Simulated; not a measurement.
# BP (F-43m): Li_B, q = −1

Aim: the structure, spin and electronic states of Li_B in BP (F-43m) with charge −1. The model is a cell of 54 host atoms with 1 B taken out and 1 Li put in.

Method: plane-wave PAW DFT, r2SCAN; relaxation and single points of a defect supercell at fixed charge in a uniform background.

## 1. The structure

The cell holds 54 atoms: 26 B, 27 P and 1 Li. Its edges and angles: a = 9.623 Å, b = 9.623 Å, c = 9.623 Å, α = 60.0°, β = 60.0°, γ = 60.0°. It derives from BP (space group F-43m). Nearest the centre at fractional (0.667, 0.333, 0.667): Li47 at 0.00 Å, P22 at 1.96 Å, P40 at 1.96 Å, P24 at 1.96 Å, P28 at 1.96 Å, B41 at 3.21 Å, B35 at 3.21 Å, B29 at 3.21 Å. The cell carries charge −1.

Screening for the image-charge correction: ε∞ = 9.31, ε0 = 9.42, computed on the host (DFPT, PBEsol, on the r2SCAN cell), and a cell off the functional's own equilibrium shifts the ionic part.

The cell's shortest repeat is 9.6 Å.

Spin is on, and the cell's moment is fixed at 1 μB.

## 2. Relaxing the atoms, r2SCAN

Each atom starts 0.05 Å or so off its site in a random direction: a symmetric start keeps its symmetry, and would miss off-centre moves and Jahn–Teller distortions. Forces are taken on a 2×2×2 shifted mesh. The cell holds 1 electron more than the neutral one, with a uniform background that keeps it neutral on the whole. The electron count is odd, so at least one spin is unpaired; this run locks the moment at 1 μB.

Input file qm1_M1.relax/input.yaml:

```yaml
crystal:
  lattice:
    - [0.0, 6.80455623, 6.80455623]
    - [6.80455623, 0.0, 6.80455623]
    - [6.80455623, 6.80455623, 0.0]
  atoms:
    - { symbol: B, position: [0.0, 0.0, 0.0] }
    - { symbol: P, position: [0.25, 0.25, 0.25] }
    - { symbol: B, position: [0.0, 0.0, 0.33333333] }
    - { symbol: P, position: [0.25, 0.25, 0.58333333] }
    - { symbol: B, position: [0.0, 0.0, 0.66666667] }
    - { symbol: P, position: [0.25, 0.25, 0.91666667] }
    - { symbol: B, position: [0.0, 0.33333333, 0.0] }
    - { symbol: P, position: [0.25, 0.58333333, 0.25] }
    - { symbol: B, position: [0.0, 0.33333333, 0.33333333] }
    - { symbol: P, position: [0.25, 0.58333333, 0.58333333] }
    - { symbol: B, position: [0.0, 0.33333333, 0.66666667] }
    - { symbol: P, position: [0.25, 0.58333333, 0.91666667] }
    - { symbol: B, position: [0.0, 0.66666667, 0.0] }
    - { symbol: P, position: [0.25, 0.91666667, 0.25] }
    - { symbol: B, position: [0.0, 0.66666667, 0.33333333] }
    - { symbol: P, position: [0.25, 0.91666667, 0.58333333] }
    - { symbol: B, position: [0.0, 0.66666667, 0.66666667] }
    - { symbol: P, position: [0.25, 0.91666667, 0.91666667] }
    - { symbol: B, position: [0.33333333, 0.0, 0.0] }
    - { symbol: P, position: [0.58333333, 0.25, 0.25] }
    - { symbol: B, position: [0.33333333, 0.0, 0.33333333] }
    - { symbol: P, position: [0.58333333, 0.25, 0.58333333] }
    - { symbol: B, position: [0.33333333, 0.0, 0.66666667] }
    - { symbol: P, position: [0.58333333, 0.25, 0.91666667] }
    - { symbol: B, position: [0.33333333, 0.33333333, 0.0] }
    - { symbol: P, position: [0.58333333, 0.58333333, 0.25] }
    - { symbol: B, position: [0.33333333, 0.33333333, 0.33333333] }
    - { symbol: P, position: [0.58333333, 0.58333333, 0.58333333] }
    - { symbol: B, position: [0.33333333, 0.33333333, 0.66666667] }
    - { symbol: P, position: [0.58333333, 0.58333333, 0.91666667] }
    - { symbol: B, position: [0.33333333, 0.66666667, 0.0] }
    - { symbol: P, position: [0.58333333, 0.91666667, 0.25] }
    - { symbol: B, position: [0.33333333, 0.66666667, 0.33333333] }
    - { symbol: P, position: [0.58333333, 0.91666667, 0.58333333] }
    - { symbol: B, position: [0.33333333, 0.66666667, 0.66666667] }
    - { symbol: P, position: [0.58333333, 0.91666667, 0.91666667] }
    - { symbol: B, position: [0.66666667, 0.0, 0.0] }
    - { symbol: P, position: [0.91666667, 0.25, 0.25] }
    - { symbol: B, position: [0.66666667, 0.0, 0.33333333] }
    - { symbol: P, position: [0.91666667, 0.25, 0.58333333] }
    - { symbol: B, position: [0.66666667, 0.0, 0.66666667] }
    - { symbol: P, position: [0.91666667, 0.25, 0.91666667] }
    - { symbol: B, position: [0.66666667, 0.33333333, 0.0] }
    - { symbol: P, position: [0.91666667, 0.58333333, 0.25] }
    - { symbol: B, position: [0.66666667, 0.33333333, 0.33333333] }
    - { symbol: P, position: [0.91666667, 0.58333333, 0.58333333] }
    - { symbol: Li, position: [0.66666667, 0.33333333, 0.66666667] }
    - { symbol: P, position: [0.91666667, 0.58333333, 0.91666667] }
    - { symbol: B, position: [0.66666667, 0.66666667, 0.0] }
    - { symbol: P, position: [0.91666667, 0.91666667, 0.25] }
    - { symbol: B, position: [0.66666667, 0.66666667, 0.33333333] }
    - { symbol: P, position: [0.91666667, 0.91666667, 0.58333333] }
    - { symbol: B, position: [0.66666667, 0.66666667, 0.66666667] }
    - { symbol: P, position: [0.91666667, 0.91666667, 0.91666667] }
  host:
    repeats: [3, 3, 3]
    atoms:
      - { symbol: B, position: [0.0, 0.0, 0.0] }
      - { symbol: P, position: [0.75, 0.75, 0.75] }
total_charge: -1
basis:
  ecutwfc: 500
  xc_grid: 2
hamiltonian:
  xc: r2scan
  pseudopotentials: { kind: paw, paw: { folder: soft_1 } }
kpoints:
  mp_grid: { grid: [2, 2, 2], shift: [0.5, 0.5, 0.5] }
magnetization:
  spin_polarized: true
  initial_magnetization: 1
  spin_locking: { lock_magnetization: hard }
scf:
  occupations: { method: fixed }
  max_iter: 60
output:
  forces: true
  charged_corrections:
    epsilon: 9.31
    static_epsilon: 9.42
    defect_position: [0.666667, 0.333333, 0.666667]
relax:
  f_tol: 0.02
  max_steps: 80
  random_displacement: { amplitude: 0.05, seed: 627 }
checkpoint:
  write: "../qm1_M1.relax.run"
  compress: false
  write_wavefunctions: true
  write_every: 100000
```

Command:

```sh
> dft run input.yaml --threads 4 --pin off --max-ram 7536MiB --backend cpu --events-out ev --progress --plain --runs-dir out
```

Numbers of over 12 decimals in the logs are rounded to 6 here.

Output:

```text
[... repeated set-up lines and file paths are left out, and long positions are rounded to six places ...]
Warning: This run holds its total moment fixed (magnetization.spin_locking.lock_magnetization: hard) and mixes its density by anderson or broyden (scf.mixing.algorithm, typed or taken by auto). [...]
Engine: dft, aarch64-unknown-linux-gnu
Pseudopotentials: kind: paw
Pseudopotential: B, paw, valence charge 3, recommended cutoff 500 eV (meta_gga), soft_1/B.paw
Pseudopotential: P, paw, valence charge 5, recommended cutoff 500 eV (meta_gga), soft_1/P.paw
Pseudopotential: Li, paw, valence charge 3, recommended cutoff 500 eV (meta_gga), soft_1/Li.paw
Functional definition: r2SCAN
  parameter k0 = 0.174
  parameter k1 = 0.065
  parameter a1 = 4.9479
  exchange = r2scan_x(k0 = k0, k1 = k1, a1 = a1)
  correlation = r2scan_c
Crystal: 54 atoms, lattice volume = 630.129 Å³
Basis set: ecut = 500 eV, 16049 PW (Γ), exchange–correlation on 144×144×144 points (8 copies of the dense FFT grid, shifted against one another)
Bands: 163, of which v1, the nominal top of the filled ones, is band 109 counted from 1 (108 counted from 0)
Symmetry: 1 space group operations
k-points: 4 of 8 (time reversal used)
Non-local potential: B, projectors of the file, l = 0: 2, l = 1: 2, l = 2: 1
Non-local potential: P, projectors of the file, l = 0: 2, l = 1: 2, l = 2: 1
Non-local potential: Li, projectors of the file, l = 0: 3, l = 1: 2, l = 2: 1
PAW form: soft (Blöchl's): semilocal exchange-correlation on the pseudo side does not see the compensation charge
PAW frozen core: B, regenerated for the run's functional (the file was generated under x = pbe(κ = 0.804, μ = 0.219515), c = pbe(β = 0.066725))
PAW frozen core: P, regenerated for the run's functional (the file was generated under x = pbe(κ = 0.804, μ = 0.219515), c = pbe(β = 0.066725))
PAW one-centre angular grid: B, 302 points (default); XC on 223 of its mesh's 2233 points in the sphere
PAW one-centre angular grid: P, 302 points (default); XC on 160 Gauss nodes
PAW one-centre angular grid: Li, 302 points (default); XC on 295 of its mesh's 2161 points in the sphere
Initial density: superposition of atomic densities (chi_scale 0.1, normalization cell, long waves kept (reshape's long-wave potential 0.08 eV rms))
Starting moments: Σ|m| = 1 μB on 54 of 54 sites
Initial wavefunctions: pseudopotential atomic-orbital guess
Functional: x = r2scan, c = r2scan; τ floored in thin density (d = 2e-4 eV/Å³)
SCF iter   1: F=—  HF=-24794.453185 eV  |F-HF|=—  |Δ(HF+E_count)|=         —  Δρ=4.23e-2 (↑4.23e-2 ↓4.14e-2)  dr2=5.40e1  dr2_τ=1.36e0  dr2_m=7.46e-3  M=1.000 μB ∫|m|=1.001 μB  β_m=1.20  ethr=3.10e-3  ⟨swp⟩=5.8  Hψ=4902  notcnv=0  defer=400
preconditioner: auto → Resta (q_TF=auto, 2.284 Å⁻¹)  ε∞=4.5  [insulator: Δε(μ)=0.114 eV  Ē_g=11.664 eV  n_scr=136 (ndim 8)  ℏωp=21.7 eV  f_vac=0.000  ε∞_Penn≈4.5]
spin=Collinear: Resta preconditioning applied to the charge; magnetization (m = ρ↑ − ρ↓) channel mixes plain (no charge-response kernel on spin).
SCF iter   2: F=—  HF=-24787.603392 eV  |F-HF|=—  |Δ(HF+E_count)|=    6.85e0  Δρ=2.92e-2 (↑2.92e-2 ↓2.90e-2)  dr2=2.41e1  dr2_τ=4.50e-2  dr2_m=2.58e-3  M=1.000 μB ∫|m|=1.076 μB  β_m=1.20  ethr=3.10e-3  ⟨swp⟩=2.9  Hψ=2056  notcnv=0  defer=414  κ⁻¹=1.0e0(r=1)
SCF iter   3: F=—  HF=-24783.966452 eV  |F-HF|=—  |Δ(HF+E_count)|=    3.64e0  Δρ=1.03e-2 (↑1.01e-2 ↓1.03e-2)  dr2=2.47e0  dr2_τ=9.69e-3  dr2_m=1.11e-3  M=1.000 μB ∫|m|=1.122 μB  β_m=1.20  ethr=3.10e-3  ⟨swp⟩=3.2  Hψ=1910  notcnv=0  defer=415  κ⁻¹=5.3e-2(r=2)
SCF iter   4: F=—  HF=-24783.880136 eV  |F-HF|=—  |Δ(HF+E_count)|=   8.63e-2  Δρ=5.51e-3 (↑5.51e-3 ↓5.47e-3)  dr2=8.12e-1  dr2_τ=2.45e-3  dr2_m=1.67e-4  M=1.000 μB ∫|m|=1.099 μB  β_m=1.20  ethr=1.14e-3  ⟨swp⟩=2.0  Hψ=1398  notcnv=0  defer=418  κ⁻¹=7.4e-3(r=3)
SCF iter   5: F=—  HF=-24783.847121 eV  |F-HF|=—  |Δ(HF+E_count)|=   3.30e-2  Δρ=1.09e-3 (↑1.05e-3 ↓1.09e-3)  dr2=2.72e-2  dr2_τ=5.90e-4  dr2_m=2.33e-4  M=1.000 μB ∫|m|=1.079 μB  β_m=1.20  ethr=3.74e-4  ⟨swp⟩=3.1  Hψ=1964  notcnv=0  defer=419  κ⁻¹=2.8e-4(r=4)
SCF iter   6: F=—  HF=-24783.851645 eV  |F-HF|=—  |Δ(HF+E_count)|=   4.52e-3  Δρ=7.74e-4 (↑7.71e-4 ↓7.74e-4)  dr2=1.00e-2  dr2_τ=1.22e-4  dr2_m=3.73e-5  M=1.000 μB ∫|m|=1.087 μB  β_m=1.20  ethr=1.25e-5  ⟨swp⟩=3.1  Hψ=1424  notcnv=0  defer=420  κ⁻¹=1.3e-4(r=5)
SCF iter   7: F=—  HF=-24783.855667 eV  |F-HF|=—  |Δ(HF+E_count)|=   4.02e-3  Δρ=3.20e-4 (↑3.20e-4 ↓3.17e-4)  dr2=1.20e-3  dr2_τ=3.50e-5  dr2_m=3.54e-5  M=1.000 μB ∫|m|=1.088 μB  β_m=1.20  ethr=4.63e-6  ⟨swp⟩=2.6  Hψ=1934  notcnv=0  defer=420  κ⁻¹=3.4e-5(r=6)
SCF iter   8: F=—  HF=-24783.856178 eV  |F-HF|=—  |Δ(HF+E_count)|=   5.11e-4  Δρ=1.93e-4 (↑1.68e-4 ↓1.93e-4)  dr2=5.62e-4  dr2_τ=8.75e-6  dr2_m=1.28e-5  M=1.000 μB ∫|m|=1.087 μB  β_m=1.20  ethr=5.51e-7  ⟨swp⟩=2.8  Hψ=2189  notcnv=0  defer=420  κ⁻¹=8.7e-6(r=7)
SCF iter   9: F=—  HF=-24783.856268 eV  |F-HF|=—  |Δ(HF+E_count)|=   9.07e-5  Δρ=1.39e-4 (↑1.22e-4 ↓1.39e-4)  dr2=3.52e-4  dr2_τ=3.31e-6  dr2_m=3.15e-6  M=1.000 μB ∫|m|=1.087 μB  β_m=1.20  ethr=2.59e-7  ⟨swp⟩=2.4  Hψ=1318  notcnv=0  defer=420  κ⁻¹=1.4e-6(r=8)
SCF iter  10: F=—  HF=-24783.856342 eV  |F-HF|=—  |Δ(HF+E_count)|=   7.33e-5  Δρ=6.97e-5 (↑3.94e-5 ↓6.97e-5)  dr2=6.47e-5  dr2_τ=6.93e-7  dr2_m=9.73e-6  M=1.000 μB ∫|m|=1.088 μB  β_m=1.20  ethr=1.62e-7  ⟨swp⟩=2.5  Hψ=1813  notcnv=0  defer=420  κ⁻¹=5.9e-7(r=8)
SCF iter  11: F=—  HF=-24783.856364 eV  |F-HF|=—  |Δ(HF+E_count)|=   2.26e-5  Δρ=4.85e-5 (↑1.66e-5 ↓4.85e-5)  dr2=4.06e-5  dr2_τ=2.53e-7  dr2_m=3.99e-6  M=1.000 μB ∫|m|=1.087 μB  β_m=1.20  ethr=2.98e-8  ⟨swp⟩=2.5  Hψ=1625  notcnv=0  defer=420  κ⁻¹=3.5e-6(r=8)
SCF iter  12: F=—  HF=-24783.856368 eV  |F-HF|=—  |Δ(HF+E_count)|=   3.23e-6  Δρ=1.34e-5 (↑9.28e-6 ↓1.34e-5)  dr2=3.73e-6  dr2_τ=5.12e-8  dr2_m=2.28e-7  M=1.000 μB ∫|m|=1.087 μB  β_m=1.20  ethr=4.61e-9  ⟨swp⟩=3.0  Hψ=4189  notcnv=0  κ⁻¹=1.5e-6(r=8)
SCF iter  13: F=—  HF=-24783.856367 eV  |F-HF|=—  |Δ(HF+E_count)|=   1.99e-7  Δρ=4.84e-6 (↑3.88e-6 ↓4.84e-6)  dr2=3.93e-7  dr2_τ=1.61e-8  dr2_m=2.19e-8  M=1.000 μB ∫|m|=1.087 μB  β_m=1.20  ethr=1.72e-9  ⟨swp⟩=4.5  Hψ=3373  notcnv=0  κ⁻¹=1.3e-5(r=8)
SCF iter  14: F=-24783.856367 eV  HF=-24783.856367 eV  |F-HF|=5.19e-8  |Δ(HF+E_count)|=   4.32e-8  Δρ=2.30e-6 (↑2.11e-6 ↓2.30e-6)  dr2=1.07e-7  dr2_τ=5.57e-9  dr2_m=2.20e-9  M=1.000 μB ∫|m|=1.087 μB  ethr=1.81e-10  ⟨swp⟩=3.0  Hψ=2276  notcnv=0
SCF 1 converged in 14 iterations: F = -24783.856367 eV  dr2 = 1.07e-7
[...]
SCF iter   5: F=—  HF=-24785.745814 eV  |F-HF|=—  |Δ(HF+E_count)|=   2.61e-7  Δρ=1.62e-5 (↑1.02e-5 ↓1.62e-5)  dr2=5.10e-6  dr2_τ=1.56e-8  dr2_m=1.91e-7  M=1.000 μB ∫|m|=1.088 μB  β_m=1.20  ethr=2.48e-9  ⟨swp⟩=1.5  Hψ=948  notcnv=0  defer=417  κ⁻¹=4.6e-4(r=4)
SCF iter   6: F=—  HF=-24785.745814 eV  |F-HF|=—  |Δ(HF+E_count)|=   1.37e-7  Δρ=7.71e-6 (↑4.39e-6 ↓7.71e-6)  dr2=1.04e-6  dr2_τ=8.62e-9  dr2_m=8.53e-8  M=1.000 μB ∫|m|=1.088 μB  β_m=1.20  ethr=2.35e-9  ⟨swp⟩=2.9  Hψ=1835  notcnv=0  defer=417  κ⁻¹=1.4e-4(r=5)
SCF iter   7: F=—  HF=-24785.745814 eV  |F-HF|=—  |Δ(HF+E_count)|=   1.46e-7  Δρ=5.55e-6 (↑2.37e-6 ↓5.55e-6)  dr2=5.69e-7  dr2_τ=3.10e-9  dr2_m=4.92e-8  M=1.000 μB ∫|m|=1.088 μB  β_m=1.20  ethr=4.79e-10  ⟨swp⟩=2.6  Hψ=1766  notcnv=0  defer=417  κ⁻¹=1.4e-4(r=6)
SCF iter   8: F=—  HF=-24785.745814 eV  |F-HF|=—  |Δ(HF+E_count)|=   4.60e-8  Δρ=2.02e-6 (↑1.19e-6 ↓2.02e-6)  dr2=7.56e-8  dr2_τ=4.46e-10  dr2_m=6.80e-9  M=1.000 μB ∫|m|=1.088 μB  β_m=1.20  ethr=4.61e-11  ⟨swp⟩=3.0  Hψ=4482  notcnv=0  κ⁻¹=1.3e-4(r=7)
SCF iter   9: F=—  HF=-24785.745814 eV  |F-HF|=—  |Δ(HF+E_count)|=   1.56e-8  Δρ=6.42e-7 (↑5.44e-7 ↓6.42e-7)  dr2=8.54e-9  dr2_τ=4.69e-11  dr2_m=2.74e-10  M=1.000 μB ∫|m|=1.088 μB  β_m=1.20  ethr=3.48e-11  ⟨swp⟩=4.9  Hψ=3454  notcnv=0  κ⁻¹=3.0e-5(r=8)
SCF iter  10: F=-24785.745814 eV  HF=-24785.745814 eV  |F-HF|=1.09e-11  |Δ(HF+E_count)|=   2.42e-9  Δρ=4.23e-7 (↑3.65e-7 ↓4.23e-7)  dr2=4.02e-9  dr2_τ=2.45e-11  dr2_m=6.62e-11  M=1.000 μB ∫|m|=1.088 μB  ethr=3.94e-12  ⟨swp⟩=3.2  Hψ=2350  notcnv=0
SCF 7 converged in 10 iterations: F = -24785.745814 eV  dr2 = 4.02e-9
relax step   7: F+E_penalty+E_count = -24785.74581429 eV  Δ(F+E_penalty+E_count) = -2.545e-4 eV  max|allowed force component| = 1.073e-2 eV/Å  Δτ_max = 0.0039 Å  (10 SCF iters, accepted)
NSCF: frozen V_eff on 4 k-points
the band table was solved once a step of the walk had ended and its energy, with any forces and stress, was formed, with the checks that follow a solve (8069 applications of the Hamiltonian). They found nothing against the state; [...]
iter 1 solved again at ethr=1.84e-12 eV; its pass at ethr=3.10e-3 eV (dr2=3.99e-9 eV) is discarded
SCF iter   1: F=—  HF=-24785.745814 eV  |F-HF|=—  |Δ(HF+E_count)|=         —  Δρ=4.23e-7 (↑3.63e-7 ↓4.23e-7)  dr2=3.98e-9  dr2_τ=2.44e-11  dr2_m=6.78e-11  M=1.000 μB ∫|m|=1.088 μB  β_m=1.20  ethr=1.84e-12  ⟨swp⟩=2.1  Hψ=4476  notcnv=0
SCF iter   2: F=-24785.745814 eV  HF=-24785.745814 eV  |F-HF|=5.46e-11  |Δ(HF+E_count)|=  5.64e-10  Δρ=3.13e-7 (↑2.82e-7 ↓3.13e-7)  dr2=2.48e-9  dr2_τ=8.71e-12  dr2_m=1.12e-11  M=1.000 μB ∫|m|=1.088 μB  ethr=1.84e-12  ⟨swp⟩=2.5  Hψ=2208  notcnv=0
SCF 8 converged in 2 iterations: F = -24785.745814 eV  dr2 = 2.48e-9
NSCF: frozen V_eff on 4 k-points
the band table was solved once a step of the walk had ended and its energy, with any forces and stress, was formed, with the checks that follow a solve (4883 applications of the Hamiltonian). They found nothing against the state; [...]
SCF converged after 2 iterations
Stability not checked: this state was not tested for a lower state beside it, because the mixer in use, unlike msr1, does not test its closes by its own steps (another_mixer; see scf.mixing.algorithm and scf.lower_state_search)
Magnetization: 1.0000 μB (109.0000 up, 108.0000 down)
Absolute magnetization: 1.0892 μB (∫|ρ↑−ρ↓|, with the PAW one-centre terms)
Spin contamination: 0.0037 ħ² per cell (⟨S²⟩ above its minimum at these occupations)
Per-site moments (μB) at R_I (Å): [(0.00040459, 0.810537), (0.015587, 0.798927), (0.000544212, 0.810627), [... 51 left out ...]
Free energy (F): -24785.745814 eV
Harris-Foulkes:  -24785.745814 eV  (|F-HF|=5.46e-11)
Internal energy: -24785.745814 eV  (E = F + TS)
E sigma→0 (E₀):  -24785.745814 eV
Fermi energy:    9.723629 (↑ 9.470948, ↓ 9.723629) eV
--- Per-component energies (eV) ---
  E_band       = 434.071247
  E_kinetic    = 3256.868549
  E_local      = -1753.888853  (includes V_loc(G=0)·N_el)
  E_nonlocal   = 1029.720185
  E_hartree    = 499.435689
  E_xc         = -2731.900418
  E_vxc        = -2934.022300  (∫ρ·V_xc dr)
  E_paw        = -17379.490589  (= ΣΔE_a)
  E_vpaw       = -296.691397  (= ΣTr[D̂ρ^β])
  E_aug_tail   = 0.000149  (compensation charges beyond the density's cutoff)
  E_vtau       = 133.213530  (kinetic-family band-sum trace: ∫τ·v_τ [+ j·A + Jᵃ·Aᵃ] dr)
  E_ewald      = -7703.558287
  E_core_change = -2.932238  (= ΣΔE_core)
  E_smearing   = -0.000000  (= −TS)
  E_closure    = -0.000000  (closes the sum)
  E_deformation_potential = -16.290580  (in the stress; not in F)
  Σ components = -24785.745814   (vs F -24785.745814, Δ=0.00e0)
--- Forces (eV/Å), atoms counted from 1 ---
  atom   1  B     -0.00115858     0.00006820    -0.00024956
  atom   2  P      0.00118686    -0.00124588     0.00236694
  [... 19 atoms left out ...]
  atom  22  P      0.00145935     0.00299630     0.00290400
  [... 1 atom left out ...]
  atom  24  P     -0.00142038     0.00394409    -0.00401755
  atom  25  B      0.00082704    -0.00047155     0.00079272
  [... 2 atoms left out ...]
  atom  28  P      0.00094984    -0.00703608     0.00521769
  atom  29  B     -0.00299198    -0.00091007    -0.00144880
  [... 5 atoms left out ...]
  atom  35  B     -0.00255560     0.00338060    -0.00055959
  [... 4 atoms left out ...]
  atom  40  P     -0.00411262     0.00178465     0.00063826
  atom  41  B      0.00026002    -0.00399302     0.00087420
  [... 3 atoms left out ...]
  atom  45  B     -0.00018301    -0.00067876    -0.00382188
  [... 1 atom left out ...]
  atom  47  Li     0.01064399    -0.00367198     0.00684057
  [... 7 atoms left out ...]
  max |Σ_I F_I| component: 5.02e-3 eV/Å
--- Charged-cell corrections in eV (Makov–Payne, q = -1.000 e, ε = 9.420) ---
  F (periodic)     = -24785.745814  (uncorrected; the corrections below are reported, never added to it)
  E_corr1          = +0.257494  (monopole, q²α_M/2εL)
  F Makov-Payne    = -24785.488320  (F + E_corr1; no measured alignment; for a localised charge, not one spread in a band: unchecked)
  no potential alignment in this run, which stands beside a crystal: run the host's input off dft write-host-input, and read the two finished runs by dft place-levels (neither reads a slab, a wire or a sheet, whose cell leaves a vacuum)
--- Band table (eV; the first three rows and the last of 8) ---
  k-point 0 ↑: bands = ["-35.8388", "-7.0398", "-6.0218", "-5.4045", [... 155 left out ...] "15.6555", "15.6633", "15.6657", "15.8463"]
  k-point 1 ↑: bands = ["-35.8388", "-6.7103", "-6.3481", "-6.0191", [... 155 left out ...] "15.5439", "15.6764", "15.7342", "15.7477"]
  [... further k-points left out ...]
--- Relaxed structure (7 steps of the walk, 6 accepted, 0 SCFs on fresh bases) ---
  F+E_penalty+E_count = -24785.74581429 eV   max|allowed force component| = 1.073e-2 eV/Å
  atoms:
    - { symbol: B, position: [-0.001143, 0.000366, 0.000171] }
    - { symbol: P, position: [0.248159, 0.251138, 0.249505] }
    [... 19 atoms left out ...]
    - { symbol: P, position: [0.576800, 0.244892, 0.578150] }
    [... 1 atom left out ...]
    - { symbol: P, position: [0.575544, 0.245018, 0.936571] }
    - { symbol: B, position: [0.330938, 0.332840, 0.002819] }
    [... 2 atoms left out ...]
    - { symbol: P, position: [0.576377, 0.602761, 0.578055] }
    - { symbol: B, position: [0.331595, 0.331812, 0.665506] }
    [... 5 atoms left out ...]
    - { symbol: B, position: [0.331566, 0.667992, 0.666805] }
    [... 4 atoms left out ...]
    - { symbol: P, position: [0.935307, 0.244771, 0.576976] }
    - { symbol: B, position: [0.664246, -0.000789, 0.665510] }
    [... 3 atoms left out ...]
    - { symbol: B, position: [0.664249, 0.331813, 0.332860] }
    [... 1 atom left out ...]
    - { symbol: Li, position: [0.666668, 0.330361, 0.667290] }
    [... 7 atoms left out ...]
```

The job ended after 10 min (4 threads of Arm Neoverse V1, shared host; peak memory 3.6 GiB).

Relaxation path:

```tsv
step	energy less that of the first step (eV)	largest force component (eV/Å)
1	0.0000	2.2456
2	-1.4694	0.9030
3	-1.6965	1.2116
4	-1.8805	0.1881
5	-1.8734	0.2916
6	-1.8892	0.0243
7	-1.8894	0.0107
```

Relaxation step 5 was tried and not accepted.

The atoms that moved most (Å, from the sites as typed, ahead of the random displacement, the mean shift of all atoms taken out):

```tsv
atom	dx	dy	dz	length
P40	-0.082	0.088	0.097	0.154
P24	0.099	0.087	-0.081	0.154
P28	0.093	-0.079	0.091	0.152
P22	-0.073	-0.076	-0.073	0.128
B29	-0.021	-0.016	-0.016	0.031
B45	-0.017	-0.015	-0.021	0.031
B41	-0.016	-0.020	-0.016	0.030
B11	-0.015	0.017	0.017	0.028
```

The largest force component ends at 0.0107 eV/Å, within the tolerance of 0.02 eV/Å. The energy fell by 1.89 eV, counted from the randomly displaced start.

Neighbours of Li47 at the end:

```tsv
atom	distance (Å)
P22	2.078
P40	2.111
P24	2.116
P28	2.140
B5	3.203
B37	3.204
B41	3.207
B45	3.223
B9	3.224
B29	3.226
B25	3.230
B51	3.232
B11	3.236
B35	3.237
B43	3.239
B53	3.252
```

(Continued in part 2 of 2.)

[Logs are printed without paths, hosts, clocks, repeated set-up lines and the standing remarks that a program may print on its own settings, such as how far it seeks lower states.]

[Hosts, paths, dates, database ids (printed as entryN), source tags and the programs' standing remarks are cut or masked in the printed files.]

[A defect's name tells the site on which it was built; relaxed atoms can leave that site.]

[For some hosts the program warned that the k-mesh of the response run may be too coarse for force constants and the static dielectric constant; such warnings are not shown here.]
